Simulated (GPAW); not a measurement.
# CuO (Tenorite): optical spectrum from first principles, part 2 of 2

Aim: the dielectric function of CuO (Tenorite), and the optical constants that follow from it.

GPAW 26.7.0; DFT, PBE, plane-wave PAW (GPAW data sets), scalar-relativistic, RPA, optical limit.

So far. Step 2 (Ground state): There are states at the Fermi level within the smearing, so the occupations stay smeared and the carriers get a Drude term.

## 4. Dielectric function, RPA

Local fields let the induced charge screen the field inside the cell, which as a rule lowers ε, most along directions where the density is uneven.

This step: DFT, PBE, plane-wave PAW (GPAW data sets), scalar-relativistic, RPA, optical limit (GPAW 26.7.0).

The input, df.py:

```python
from gpaw.response.df import DielectricFunction

df = DielectricFunction('full.gpw', frequencies={'type': 'nonlinear', 'domega0': 0.03, 'omega2': 8},
                        ecut=50,
                        eta=0.15,
                        nbands=49,
                        rate=0.05,
                        txt='df.txt')
for direction in ['x', 'y', 'z']:
    df.get_dielectric_function(xc='RPA', direction=direction, filename=f'df_{direction}.csv')
```

Command:

```bash
$ OMP_NUM_THREADS=1 python df.py
```

Numbers of over 12 decimals in the logs are rounded to 6 here.

Output:

```text
Using integrator: PointIntegrator
NonLinearFrequencyDescriptor(from 0.000 to 65.392 eV, 498 points)
Nonperiodic BCs:  [False False False]
Using integrator: PointIntegrator
NonLinearFrequencyDescriptor(from 0.000 to 65.392 eV, 498 points)
Nonperiodic BCs:  [False False False]
Using integrator: PointIntegrator

Calculating chi0 body with:
    Ground state adapter containing:
    Number of spins: 1
    Number of kpoints: 726
    Number of irreducible kpoints: 364
    Number of completely occupied states: 16
    Number of partially occupied states: 18

    Linear response parametrization:
    q_c: [0.0, 0.0, 0.0]
    Number of frequency points: 498
    Planewave cutoff: 50.0
    Number of bands: 49
    Number of planewaves: 33
    Broadening (eta): 0.15

Integrating chi0 body.

Symmetries of q_c:
    Direct symmetries (Uq -> q): 1
    Indirect symmetries (TUq -> q): 1
In total 2 allowed symmetries.

364 groups of equivalent kpoints. 49.862259% reduction.

Integral kind: spectral function

Calculating chi0 optical extensions with:
    Ground state adapter containing:
    Number of spins: 1
    Number of kpoints: 726
    Number of irreducible kpoints: 364
    Number of completely occupied states: 16
    Number of partially occupied states: 18

    Linear response parametrization:
    Number of frequency points: 498
    Planewave cutoff: 50.0
    Number of bands: 49
    Number of planewaves: 33
    Broadening (eta): 0.15
Integrating chi0 head and wings.

Symmetries of q_c:
    Direct symmetries (Uq -> q): 1
    Indirect symmetries (TUq -> q): 1
In total 2 allowed symmetries.

364 groups of equivalent kpoints. 49.862259% reduction.

Integral kind: spectral function wings

Calculating drude chi0 with:
    Number of frequency points:498
    Plasma frequency decay rate: 0.05 eV

    Ground state adapter containing:
    Number of spins: 1
    Number of kpoints: 726
    Number of irreducible kpoints: 364
    Number of completely occupied states: 16
    Number of partially occupied states: 18

Symmetries of q_c:
    Direct symmetries (Uq -> q): 1
    Indirect symmetries (TUq -> q): 1
In total 2 allowed symmetries.

364 groups of equivalent kpoints. 49.862259% reduction.

Integral kind: intraband
Plasma frequency:
[[4.12-0.j   0.  +0.j   0.  +3.31j]
 [0.  +0.j   2.26-0.j   0.  -0.j  ]
 [0.  +3.31j 0.  -0.j   4.49-0.j  ]]
```

Run time: 88 s. Hardware: 1 thread of Arm Neoverse N1, shared host; peak memory 0.28 GiB.

Some rows of df_x.csv (energy; Re and Im without local fields; Re and Im with them):

```text
0.000000, 6854.495596, -0.000000, 6853.744392, -0.000000
0.429336, -71.996713, 78.624179, -72.219843, 78.137770
0.878195, -29.608573, 20.068426, -29.679956, 19.915450
1.347938, -10.138158, 6.213771, -10.256977, 6.152211
1.840057, -3.266236, 6.453291, -3.388570, 6.370802
2.356191, -2.953502, 4.506747, -3.057372, 4.493484
2.898142, -1.297658, 2.631576, -1.457142, 2.631178
3.467895, 0.904801, 1.238403, 0.709010, 1.219397
4.067647, 2.779306, 1.520555, 2.560724, 1.473631
4.699832, 3.786825, 2.701534, 3.489214, 2.578592
5.367152, 3.282691, 3.813938, 3.063391, 3.588843
6.072622, 1.883074, 4.192922, 1.761480, 3.910172
6.819608, 0.821998, 4.332656, 1.083927, 4.201662
7.611886, 0.529427, 2.840482, 0.522453, 2.887697
8.453705, 0.631480, 2.260887, 0.509452, 2.296163
9.349861, 0.846136, 1.874514, 0.651155, 1.792712
10.305790, 1.511979, 1.840908, 1.290499, 1.719887
11.327680, 1.500681, 2.418571, 1.374732, 2.118704
12.422601, 1.237863, 2.167331, 1.176468, 1.917827
13.598673, 1.053749, 2.156196, 1.047248, 1.946856
```

Sum at mesh points, not converged in k. Table of Im ε by photon energy; read off at these points:

```
photon energy (eV)  E ∥ x  E ∥ y  E ∥ z
              0.50   64.4   18.4   41.9
              1.00   14.3   8.17   9.77
              1.50   6.07   4.22   8.33
              1.84   6.37   5.82   12.4
              2.00   6.57   5.86   11.9
              2.50   3.79   4.17   7.30
              3.00   2.20   2.83   4.71
              3.50   1.20   1.27   2.32
              4.00   1.39   1.66   2.24
              4.50   2.20   3.53   3.64
              5.00   3.31   4.37   3.27
              5.50   3.82   4.40   2.99
              5.87   4.33   4.88   2.95
              6.00   4.10   4.85   2.90
              6.50   3.98   4.95   3.24
              6.66   4.27   5.01   3.57
              6.71   4.31   4.95   3.66
              7.00   3.93   3.78   3.52
              7.50   2.94   2.86   2.74
              8.00   2.60   2.66   2.43
              8.50   2.26   2.02   1.55
              9.00   1.97   1.55   1.33
              9.50   1.64   1.80   1.32
             10.00   1.54   2.05   1.66
             10.50   1.71   2.31   2.48
             11.00   1.93   2.60   2.87
             11.50   2.16   2.46   2.78
             12.00   1.95   2.15   2.48
             12.50   1.97   1.82   1.96
             13.00   2.06   1.81   1.69
             13.50   1.91   1.50   1.46
```

Values under 1 per cm are given as 1; sum at mesh points, not converged in k. Table of absorption coefficient by photon energy:

| photon energy (eV) | E ∥ x (1/cm) | E ∥ y (1/cm) | E ∥ z (1/cm) |
| --- | --- | --- | --- |
| 0.492 | 4.4e5 | 1.9e5 | 4.5e5 |
| 1.010 | 5.1e5 | 2.4e5 | 4.2e5 |
| 1.486 | 4.2e5 | 1.5e5 | 3.0e5 |
| 1.985 | 4.6e5 | 2.8e5 | 5.3e5 |
| 2.508 | 4.7e5 | 3.0e5 | 6.1e5 |
| 3.018 | 4.1e5 | 2.7e5 | 5.9e5 |
| 3.510 | 2.0e5 | 1.3e5 | 4.6e5 |
| 3.980 | 1.7e5 | 1.4e5 | 3.0e5 |
| 4.516 | 2.7e5 | 3.5e5 | 5.0e5 |
| 4.981 | 4.2e5 | 5.1e5 | 5.5e5 |
| 5.515 | 5.5e5 | 5.8e5 | 5.5e5 |
| 6.021 | 7.0e5 | 7.5e5 | 5.7e5 |
| 6.494 | 7.4e5 | 8.8e5 | 6.5e5 |
| 6.985 | 9.1e5 | 9.6e5 | 8.6e5 |
| 7.496 | 8.6e5 | 8.3e5 | 8.2e5 |
| 8.026 | 8.3e5 | 8.6e5 | 8.5e5 |
| 8.516 | 8.1e5 | 7.6e5 | 6.7e5 |
| 9.023 | 7.7e5 | 5.9e5 | 5.2e5 |
| 9.483 | 7.1e5 | 6.3e5 | 4.7e5 |
| 10.026 | 6.2e5 | 7.3e5 | 5.6e5 |
| 10.519 | 6.9e5 | 8.4e5 | 8.2e5 |
| 11.029 | 7.9e5 | 1.0e6 | 1.1e6 |
| 11.479 | 9.2e5 | 1.1e6 | 1.1e6 |
| 12.023 | 9.4e5 | 1.1e6 | 1.3e6 |
| 12.504 | 9.5e5 | 1.0e6 | 1.2e6 |
| 13.000 | 1.1e6 | 1.1e6 | 1.1e6 |
| 13.512 | 1.0e6 | 9.7e5 | 9.9e5 |

Sum at mesh points, not converged in k. Table of reflectivity at normal incidence by photon energy; read off at these points:

```
photon energy (eV)  E ∥ x (%)  E ∥ y (%)  E ∥ z (%)
              0.50       84.9       61.6       89.6
              1.00       81.9       46.9       78.6
              1.50       63.3       20.9       38.5
              2.00       49.0       27.2       48.3
              2.24       50.5       24.1       51.1
              2.50       46.6       21.8       49.6
              3.00       36.6       15.2       43.6
              3.50       7.00       8.46       33.6
              4.00       7.99       15.5       11.9
              4.50       12.9       20.5       19.8
              5.00       17.4       21.5       19.4
              5.50       19.3       21.6       17.1
              6.00       21.4       23.7       16.1
              6.50       20.8       25.5       17.5
              6.82       23.7       28.1       21.5
              7.00       23.8       26.2       22.4
              7.50       20.6       19.6       19.7
              8.00       18.0       19.4       19.2
              8.50       16.4       15.0       13.4
              9.00       13.8       8.98       7.15
              9.50       10.8       9.40       6.25
             10.00       8.08       10.9       8.55
             10.50       9.01       12.5       13.0
             11.00       10.4       15.3       16.8
             11.50       12.2       16.1       16.7
             12.00       11.9       15.8       20.0
             12.50       11.1       13.7       17.6
             13.00       12.3       13.0       13.5
             13.50       11.5       10.7       11.7
```

The loss function −Im 1/ε at q → 0 has structure finer than the step of the table below, so its rows give means over 0.5 eV, whole bins alone (the curve runs from 0.305 to 14.0 eV). Peaks (eV: height): E ∥ x 3.34: 0.734, 9.48: 0.510, 13.43: 0.423; E ∥ y 1.28: 0.220, 3.18: 0.275, 8.83: 0.502, 13.43: 0.583; E ∥ z 3.72: 0.523, 8.58: 0.626, 13.43: 0.622.

Sum at mesh points, not converged in k. The loss function −Im 1/ε at q → 0 by energy loss; means over each step:

```
energy loss (eV)   E ∥ x   E ∥ y   E ∥ z
             1.0  0.0196   0.126  0.0340
             1.5  0.0736   0.161   0.107
             2.0   0.124   0.148  0.0828
             2.5   0.187   0.204   0.113
             3.0   0.394   0.257   0.173
             3.5   0.545   0.151   0.370
             4.0   0.193  0.0696   0.318
             4.5   0.144  0.0926   0.230
             5.0   0.153   0.134   0.276
             5.5   0.167   0.144   0.282
             6.0   0.199   0.165   0.271
             6.5   0.206   0.184   0.246
             7.0   0.246   0.261   0.278
             7.5   0.323   0.327   0.353
             8.0   0.365   0.367   0.418
             8.5   0.416   0.463   0.588
             9.0   0.459   0.454   0.488
             9.5   0.494   0.337   0.324
            10.0   0.408   0.311   0.246
            10.5   0.361   0.304   0.234
            11.0   0.339   0.325   0.294
            11.5   0.349   0.371   0.319
            12.0   0.405   0.440   0.397
            12.5   0.380   0.500   0.506
            13.0   0.394   0.508   0.558
            13.5   0.408   0.556   0.598
```

Sum at mesh points, not converged in k. Im ε, E ∥ x against photon energy; read off at these points:

```csv
photon energy (eV),without local fields,with local fields
0.50,64.8,64.4
1.00,14.4,14.3
1.50,6.14,6.07
2.00,6.64,6.57
2.50,3.80,3.79
3.00,2.21,2.20
3.50,1.23,1.20
4.00,1.43,1.39
4.50,2.26,2.20
5.00,3.51,3.31
5.50,4.06,3.82
5.87,4.63,4.33
6.00,4.38,4.10
6.50,4.40,3.98
6.66,4.59,4.27
7.00,3.95,3.93
7.50,2.88,2.94
8.00,2.56,2.60
8.50,2.23,2.26
9.00,1.99,1.97
9.50,1.72,1.64
10.00,1.63,1.54
10.50,1.86,1.71
11.00,2.21,1.93
11.50,2.46,2.16
11.63,2.48,2.17
12.00,2.17,1.95
12.50,2.23,1.97
13.00,2.30,2.06
13.50,2.10,1.91
```

From ε follow the optical constants at some laser and lamp lines:

| wavelength (nm) | n x | k x | R (%) x | 1/α x | n y | k y | R (%) y | 1/α y |
| --- | --- | --- | --- | --- | --- | --- | --- | --- |
| 800 | 1.19 | 2.654 | 59.8 | 24 nm | 2.16 | 1.036 | 21.9 | 61 nm |
| 633 | 1.44 | 2.293 | 48.6 | 22 nm | 2.16 | 1.366 | 27.1 | 37 nm |
| 450 | 0.97 | 1.614 | 40.3 | 22 nm | 1.66 | 1.041 | 18.6 | 34 nm |
| 405 | 0.78 | 1.254 | 34.1 | 26 nm | 1.56 | 0.850 | 14.2 | 38 nm |
| 365 | 0.94 | 0.674 | 10.8 | 43 nm | 1.60 | 0.458 | 8.2 | 63 nm |
| 308 | 1.63 | 0.437 | 8.3 | 56 nm | 2.24 | 0.393 | 15.9 | 62 nm |
| 193 | 1.78 | 1.101 | 20.4 | 14 nm | 1.88 | 1.319 | 25.1 | 12 nm |

In reflection the computed colour is faintly yellow-green: x = 0.324, y = 0.348, luminous reflectivity 41 %.

## 5. Results

What this shows: At this level (PBE, RPA) CuO is a metal. The mesh is too coarse to trust the carriers' weight, the reflectivity or the colour to better than tens of per cent. In reflection the computed colour is faintly yellow-green: x = 0.324, y = 0.348, luminous reflectivity 41 %. The carriers' damping of 0.05 eV is typed, not computed; it shapes the response at the lowest energies. The run has no spin polarisation; magnetic order or correlation, untested here, could change the spectrum. In this version of GPAW the matrix elements of the optical limit are incomplete, which can lower ε − 1 by up to a tenth where first-row anions or d states rule, and shift it by more in d metals. GPAW's carrier term has the form −ωp²/(ω + i·rate)², which damps like twice the rate and fails at low energy, so the curves leave the lowest energies out. The sum runs over mesh points 0.21 Å⁻¹ apart with no interpolation, so peaks are partly noise of the mesh, and the Drude plasma energy, a sum over the Fermi surface, isn't converged.

[Machine, clock and banner lines and Python warnings are left out of the logs.]

[Logs are printed without paths, hosts, clocks, repeated set-up lines and the standing remarks that a program may print on its own settings, such as how far it seeks lower states.]

[Hosts, paths, dates, database ids (printed as entryN), source tags and the programs' standing remarks are cut or masked in the printed files.]
